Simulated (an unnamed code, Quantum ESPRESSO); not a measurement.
# MoSe2 (model structure) sheet: optical absorption, part 3 of 4

A sheet has no bulk dielectric constant, so the results for MoSe2 (model structure) are given per area. The structure is a model built here, which may or may not match a known phase. The cell is first relaxed with the unnamed code.

Quantum ESPRESSO 7.5; DFT, PBE, plane waves with norm-conserving potentials (PseudoDojo), scalar-relativistic, independent-particle optical response without local fields and without the non-local commutator.

So far. Step 3 (Ground state): There is a gap, 1.69 eV on this mesh (points off the mesh can give less), so no carriers' term is needed.

**4. Ground state with the final occupations**

Level of this step: DFT, PBE, plane waves with norm-conserving potentials (PseudoDojo), scalar-relativistic, ground state (Quantum ESPRESSO).

With the gap or the metal settled, the ground state is repeated with the fitting occupations, and the later steps take its density.

Contents of scf.in:

```
&control
  calculation = 'scf'
  prefix = 'x'
  outdir = './tmp'
  pseudo_dir = './'
  verbosity = 'high'
/
&system
  ibrav = 0
  nat = 3
  ntyp = 2
  ecutwfc = 70
  occupations = 'fixed'
/
&electrons
  conv_thr = 1e-09
  electron_maxstep = 100
/
ATOMIC_SPECIES
  Mo 1.0 Mo.upf
  Se 1.0 Se.upf
CELL_PARAMETERS angstrom
  3.319895317092 -0.000000000029 0.000000000000
  1.659947658571 2.875113682492 0.000000000000
  0.000000000000 0.000000000000 19.081150000000
ATOMIC_POSITIONS crystal
  Mo 0.666666666667 0.666666666667 0.500000000000
  Se 0.000000000000 0.000000000000 0.412536691400
  Se 0.000000000000 0.000000000000 0.587463308600
K_POINTS automatic
  8 8 1 0 0 0
```

Run with:

```bash
> mpirun -n 4 pw.x -nk 4 -in scf.in
```

The program printed:

```text
[banner, memory and clock lines left out]

     using ibrav=0 with symmetry is DISCOURAGED, use correct ibrav instead

     G-vector sticks info

     bravais-lattice index     =            0
     lattice parameter (alat)  =       6.2737  a.u.
     unit-cell volume          =    1229.0811 (a.u.)^3
     number of atoms/cell      =            3
     number of atomic types    =            2
     number of electrons       =        46.00
     number of Kohn-Sham states=           23
     kinetic-energy cutoff     =      70.0000  Ry
     charge density cutoff     =     280.0000  Ry
     scf convergence threshold =      1.0E-09
     mixing beta               =       0.7000
     number of iterations used =            8  plain     mixing
     Exchange-correlation= PBE
                           (   1   4   3   4   0   0   0)

     celldm(1)=   6.273693  celldm(2)=   0.000000  celldm(3)=   0.000000
     celldm(4)=   0.000000  celldm(5)=   0.000000  celldm(6)=   0.000000

     crystal axes: (cart. coord. in units of alat)
               a(1) = (   1.000000  -0.000000   0.000000 )
               a(2) = (   0.500000   0.866025   0.000000 )
               a(3) = (   0.000000   0.000000   5.747516 )

     reciprocal axes: (cart. coord. in units 2 pi/alat)
               b(1) = (  1.000000 -0.577350  0.000000 )
               b(2) = (  0.000000  1.154701 -0.000000 )
               b(3) = ( -0.000000  0.000000  0.173988 )

     ./Mo.upf
     Pseudo is Norm-conserving + core correction, Zval = 14.0
     Generated using ONCVPSP code by D. R. Hamann
     Using radial grid of 1640 points,  6 beta functions with:
                l(1) =   0
                l(2) =   0
                l(3) =   1
                l(4) =   1
                l(5) =   2
                l(6) =   2

     ./Se.upf
     Pseudo is Norm-conserving + core correction, Zval = 16.0
     Generated using ONCVPSP code by D. R. Hamann
     Using radial grid of 1214 points,  6 beta functions with:
                l(1) =   0
                l(2) =   0
                l(3) =   1
                l(4) =   1
                l(5) =   2
                l(6) =   2

     atomic species   valence    mass     pseudopotential
     Mo               14.00     1.00000     Mo( 1.00)
     Se               16.00     1.00000     Se( 1.00)

     12 Sym. Ops. (no inversion) found

                                    s                        frac. trans.

     [... symmetry matrices left out ...]
   Cartesian axes

     site n.     atom                  positions (alat units)
         1        Mo     tau(   1) = (   1.0000000   0.5773503   2.8737578  )
         2        Se     tau(   2) = (   0.0000000   0.0000000   2.3710611  )
         3        Se     tau(   3) = (   0.0000000   0.0000000   3.3764545  )

   Crystallographic axes

     site n.     atom                  positions (cryst. coord.)
         1        Mo     tau(   1) = (  0.6666667  0.6666667  0.5000000  )
         2        Se     tau(   2) = (  0.0000000  0.0000000  0.4125367  )
         3        Se     tau(   3) = (  0.0000000  0.0000000  0.5874633  )

     number of k points=    10
                       cart. coord. in units 2pi/alat
        k(    1) = (   0.0000000   0.0000000   0.0000000), wk =   0.0312500
        k(    2) = (   0.0000000   0.1443376   0.0000000), wk =   0.1875000
        k(    3) = (   0.0000000   0.2886751   0.0000000), wk =   0.1875000
        k(    4) = (   0.0000000   0.4330127   0.0000000), wk =   0.1875000
        k(    5) = (  -0.0000000  -0.5773503   0.0000000), wk =   0.0937500
        k(    6) = (   0.1250000   0.2165064   0.0000000), wk =   0.1875000
        k(    7) = (   0.1250000   0.3608439   0.0000000), wk =   0.3750000
        k(    8) = (   0.1250000  -0.6495191   0.0000000), wk =   0.3750000
        k(    9) = (   0.2500000  -0.7216878   0.0000000), wk =   0.1875000
        k(   10) = (   0.2500000  -0.5773503   0.0000000), wk =   0.1875000

                       cryst. coord.
        k(    1) = (   0.0000000   0.0000000   0.0000000), wk =   0.0312500
        k(    2) = (   0.0000000   0.1250000   0.0000000), wk =   0.1875000
        k(    3) = (   0.0000000   0.2500000   0.0000000), wk =   0.1875000
        k(    4) = (   0.0000000   0.3750000   0.0000000), wk =   0.1875000
        k(    5) = (   0.0000000  -0.5000000   0.0000000), wk =   0.0937500
        k(    6) = (   0.1250000   0.2500000   0.0000000), wk =   0.1875000
        k(    7) = (   0.1250000   0.3750000   0.0000000), wk =   0.3750000
        k(    8) = (   0.1250000  -0.5000000   0.0000000), wk =   0.3750000
        k(    9) = (   0.2500000  -0.5000000   0.0000000), wk =   0.1875000
        k(   10) = (   0.2500000  -0.3750000   0.0000000), wk =   0.1875000

     Dense  grid:    97297 G-vectors     FFT dimensions: (  36,  36, 200)

     Initial potential from superposition of free atoms

     starting charge      45.9984, renormalised to      46.0000

     negative rho (up, down):  3.930E-05 0.000E+00
     Starting wfcs are   28 randomized atomic wfcs

     Self-consistent Calculation

     iteration #  1     ecut=    70.00 Ry     beta= 0.70
     Davidson diagonalization with overlap

------------------
     ethr =  1.00E-02,  avg # of iterations =  2.0

     Threshold (ethr) on eigenvalues was too large:
     Diagonalizing with lowered threshold

     Davidson diagonalization with overlap

------------------
     ethr =  6.89E-04,  avg # of iterations =  2.2

     negative rho (up, down):  1.179E-06 0.000E+00

     total energy              =    -625.46171424 Ry
     estimated scf accuracy    <       0.32355947 Ry

     iteration #  2     ecut=    70.00 Ry     beta= 0.70
     Davidson diagonalization with overlap

------------------
     ethr =  7.03E-04,  avg # of iterations =  7.7

     negative rho (up, down):  8.226E-07 0.000E+00

     total energy              =    -625.08190125 Ry
     estimated scf accuracy    <       4.21408952 Ry

     iteration #  3     ecut=    70.00 Ry     beta= 0.70
     Davidson diagonalization with overlap

------------------
     ethr =  7.03E-04,  avg # of iterations =  6.5

     negative rho (up, down):  1.541E-07 0.000E+00

     total energy              =    -625.63104121 Ry
     estimated scf accuracy    <       0.04808405 Ry

     iteration #  4     ecut=    70.00 Ry     beta= 0.70
     Davidson diagonalization with overlap

------------------
     ethr =  1.05E-04,  avg # of iterations =  3.4

     total energy              =    -625.63569246 Ry
     estimated scf accuracy    <       0.01397921 Ry

     iteration #  5     ecut=    70.00 Ry     beta= 0.70
     Davidson diagonalization with overlap

------------------
     ethr =  3.04E-05,  avg # of iterations =  4.3

     total energy              =    -625.63724249 Ry
     estimated scf accuracy    <       0.00116590 Ry

     iteration #  6     ecut=    70.00 Ry     beta= 0.70
     Davidson diagonalization with overlap

------------------
     ethr =  2.53E-06,  avg # of iterations =  5.4

     total energy              =    -625.63761228 Ry
     estimated scf accuracy    <       0.00007789 Ry

     iteration #  7     ecut=    70.00 Ry     beta= 0.70
     Davidson diagonalization with overlap

------------------
     ethr =  1.69E-07,  avg # of iterations =  4.0

     total energy              =    -625.63763151 Ry
     estimated scf accuracy    <       0.00000552 Ry

     iteration #  8     ecut=    70.00 Ry     beta= 0.70
     Davidson diagonalization with overlap

------------------
     ethr =  1.20E-08,  avg # of iterations =  5.1

     total energy              =    -625.63763331 Ry
     estimated scf accuracy    <       0.00000082 Ry

     iteration #  9     ecut=    70.00 Ry     beta= 0.70
     Davidson diagonalization with overlap

------------------
     ethr =  1.78E-09,  avg # of iterations =  4.5

     total energy              =    -625.63763340 Ry
     estimated scf accuracy    <       0.00000006 Ry

     iteration # 10     ecut=    70.00 Ry     beta= 0.70
     Davidson diagonalization with overlap

------------------
     ethr =  1.41E-10,  avg # of iterations =  5.9

     total energy              =    -625.63763343 Ry
     estimated scf accuracy    <       0.00000013 Ry

     iteration # 11     ecut=    70.00 Ry     beta= 0.70
     Davidson diagonalization with overlap

------------------
     ethr =  1.41E-10,  avg # of iterations =  3.6

     total energy              =    -625.63763343 Ry
     estimated scf accuracy    <       0.00000002 Ry

     iteration # 12     ecut=    70.00 Ry     beta= 0.70
     Davidson diagonalization with overlap

------------------
     ethr =  3.59E-11,  avg # of iterations =  5.4

     total energy              =    -625.63763344 Ry
     estimated scf accuracy    <          5.5E-09 Ry

     iteration # 13     ecut=    70.00 Ry     beta= 0.70
     Davidson diagonalization with overlap

------------------
     ethr =  1.19E-11,  avg # of iterations =  3.6

     End of self-consistent calculation

          k = 0.0000 0.0000 0.0000 ( 12223 PWs)   bands (ev):

   -60.2467 -46.8545 -46.8545 -46.8529 -46.8529 -46.8016 -46.8016 -46.8016
   -46.8016 -46.7837 -46.7809 -34.3874 -34.2218 -34.2218 -13.5558 -12.5563
    -4.7431  -1.5167  -1.5167  -1.2028  -0.5429  -0.5429   0.3619

     occupation numbers
     1.0000   1.0000   1.0000   1.0000   1.0000   1.0000   1.0000   1.0000
     1.0000   1.0000   1.0000   1.0000   1.0000   1.0000   1.0000   1.0000
     1.0000   1.0000   1.0000   1.0000   1.0000   1.0000   1.0000

          k = 0.0000 0.1443 0.0000 ( 12209 PWs)   bands (ev):

   -60.2437 -46.8540 -46.8537 -46.8534 -46.8532 -46.8021 -46.8020 -46.8015
   -46.8014 -46.7831 -46.7805 -34.3796 -34.2575 -34.2299 -13.3519 -12.4450
    -4.4941  -2.0303  -1.7629  -1.3116  -0.8626  -0.3460   0.2741

     occupation numbers
     1.0000   1.0000   1.0000   1.0000   1.0000   1.0000   1.0000   1.0000
     1.0000   1.0000   1.0000   1.0000   1.0000   1.0000   1.0000   1.0000
     1.0000   1.0000   1.0000   1.0000   1.0000   1.0000   1.0000

     [... further k points left out ...]

     highest occupied level (ev):     0.5057

!    total energy              =    -625.63763344 Ry
     estimated scf accuracy    <          2.4E-11 Ry

     The total energy is the sum of the following terms:
     one-electron contribution =   -2791.19463232 Ry
     hartree contribution      =    1391.06186890 Ry
     xc contribution           =    -117.49231617 Ry
     ewald contribution        =     891.98744615 Ry

     convergence has been achieved in  13 iterations

     XML data file, charge density, pseudopotentials, collected wavefunctions

```

**5. Bands on the whole mesh, 20×20×1**

At the fixed density, many empty bands are solved on the mesh of the response, since the spectrum sums over them.

This step: DFT, PBE, plane waves with norm-conserving potentials (PseudoDojo), scalar-relativistic, bands at fixed density (Quantum ESPRESSO 7.5).

nscf.in, as its differences from scf.in of step 4:

```diff
@@ -1,3 +1,3 @@
 &control
-  calculation = 'scf'
+  calculation = 'nscf'
   prefix = 'x'
@@ -5,3 +5,2 @@
   pseudo_dir = './'
-  verbosity = 'high'
 /
@@ -13,2 +12,5 @@
   occupations = 'fixed'
+  nbnd = 53
+  nosym = .true.
+  noinv = .true.
 /
@@ -17,2 +19,3 @@
   electron_maxstep = 100
+  diago_full_acc = .true.
 /
@@ -30,2 +33,2 @@
 K_POINTS automatic
-  8 8 1 0 0 0
+  20 20 1 0 0 0
```

Run with:

```bash
> mpirun -n 4 pw.x -nk 4 -in nscf.in
```

The program printed:

```text
[banner, memory and clock lines left out]

     Atomic positions and unit cell read from directory:

     G-vector sticks info

     bravais-lattice index     =            0
     lattice parameter (alat)  =       6.2737  a.u.
     unit-cell volume          =    1229.0811 (a.u.)^3
     number of atoms/cell      =            3
     number of atomic types    =            2
     number of electrons       =        46.00
     number of Kohn-Sham states=           53
     kinetic-energy cutoff     =      70.0000  Ry
     charge density cutoff     =     280.0000  Ry
     Exchange-correlation= PBE
                           (   1   4   3   4   0   0   0)

     celldm(1)=   6.273693  celldm(2)=   0.000000  celldm(3)=   0.000000
     celldm(4)=   0.000000  celldm(5)=   0.000000  celldm(6)=   0.000000

     crystal axes: (cart. coord. in units of alat)
               a(1) = (   1.000000  -0.000000   0.000000 )
               a(2) = (   0.500000   0.866025   0.000000 )
               a(3) = (   0.000000   0.000000   5.747516 )

     reciprocal axes: (cart. coord. in units 2 pi/alat)
               b(1) = (  1.000000 -0.577350  0.000000 )
               b(2) = (  0.000000  1.154701 -0.000000 )
               b(3) = ( -0.000000  0.000000  0.173988 )

     ./Mo.upf
     Pseudo is Norm-conserving + core correction, Zval = 14.0
     Generated using ONCVPSP code by D. R. Hamann
     Using radial grid of 1640 points,  6 beta functions with:
                l(1) =   0
                l(2) =   0
                l(3) =   1
                l(4) =   1
                l(5) =   2
                l(6) =   2

     ./Se.upf
     Pseudo is Norm-conserving + core correction, Zval = 16.0
     Generated using ONCVPSP code by D. R. Hamann
     Using radial grid of 1214 points,  6 beta functions with:
                l(1) =   0
                l(2) =   0
                l(3) =   1
                l(4) =   1
                l(5) =   2
                l(6) =   2

     atomic species   valence    mass     pseudopotential
     Mo               14.00     1.00000     Mo( 1.00)
     Se               16.00     1.00000     Se( 1.00)

     No symmetry found

   Cartesian axes

     site n.     atom                  positions (alat units)
         1        Mo     tau(   1) = (   1.0000000   0.5773503   2.8737578  )
         2        Se     tau(   2) = (   0.0000000   0.0000000   2.3710611  )
         3        Se     tau(   3) = (   0.0000000   0.0000000   3.3764545  )

     number of k points=   400

     Number of k-points >= 100: set verbosity='high' to print them.

     Dense  grid:    97297 G-vectors     FFT dimensions: (  36,  36, 200)

     The potential is recalculated from file :

     Starting wfcs are   28 randomized atomic wfcs +   25 random wfcs

     Band Structure Calculation
     Davidson diagonalization with overlap

     ethr =  2.17E-12,  avg # of iterations = 61.8

     End of band structure calculation

     Number of k-points >= 100: set verbosity='high' to print the bands.

     highest occupied, lowest unoccupied level (ev):     0.5895    2.0872

     XML data file, pseudopotentials, collected wavefunctions

[... left out ...]
ulation
     Davidson diagonalization with overlap

     ethr =  2.17E-12,  avg # of iterations = 61.8

     End of band structure calculation

     Number of k-points >= 100: set verbosity='high' to print the bands.

     highest occupied, lowest unoccupied level (ev):     0.5895    2.0872

     XML data file, pseudopotentials, collected wavefunctions

```

[end of part 3 of 4]

[Machine, clock, banner and «Message from routine» lines are left out of the logs.]

[Logs are printed without paths, hosts, clocks, repeated set-up lines and the standing remarks that a program may print on its own settings, such as how far it seeks lower states.]

[Hosts, paths, dates, database ids (printed as entryN), source tags and the programs' standing remarks are cut or masked in the printed files.]
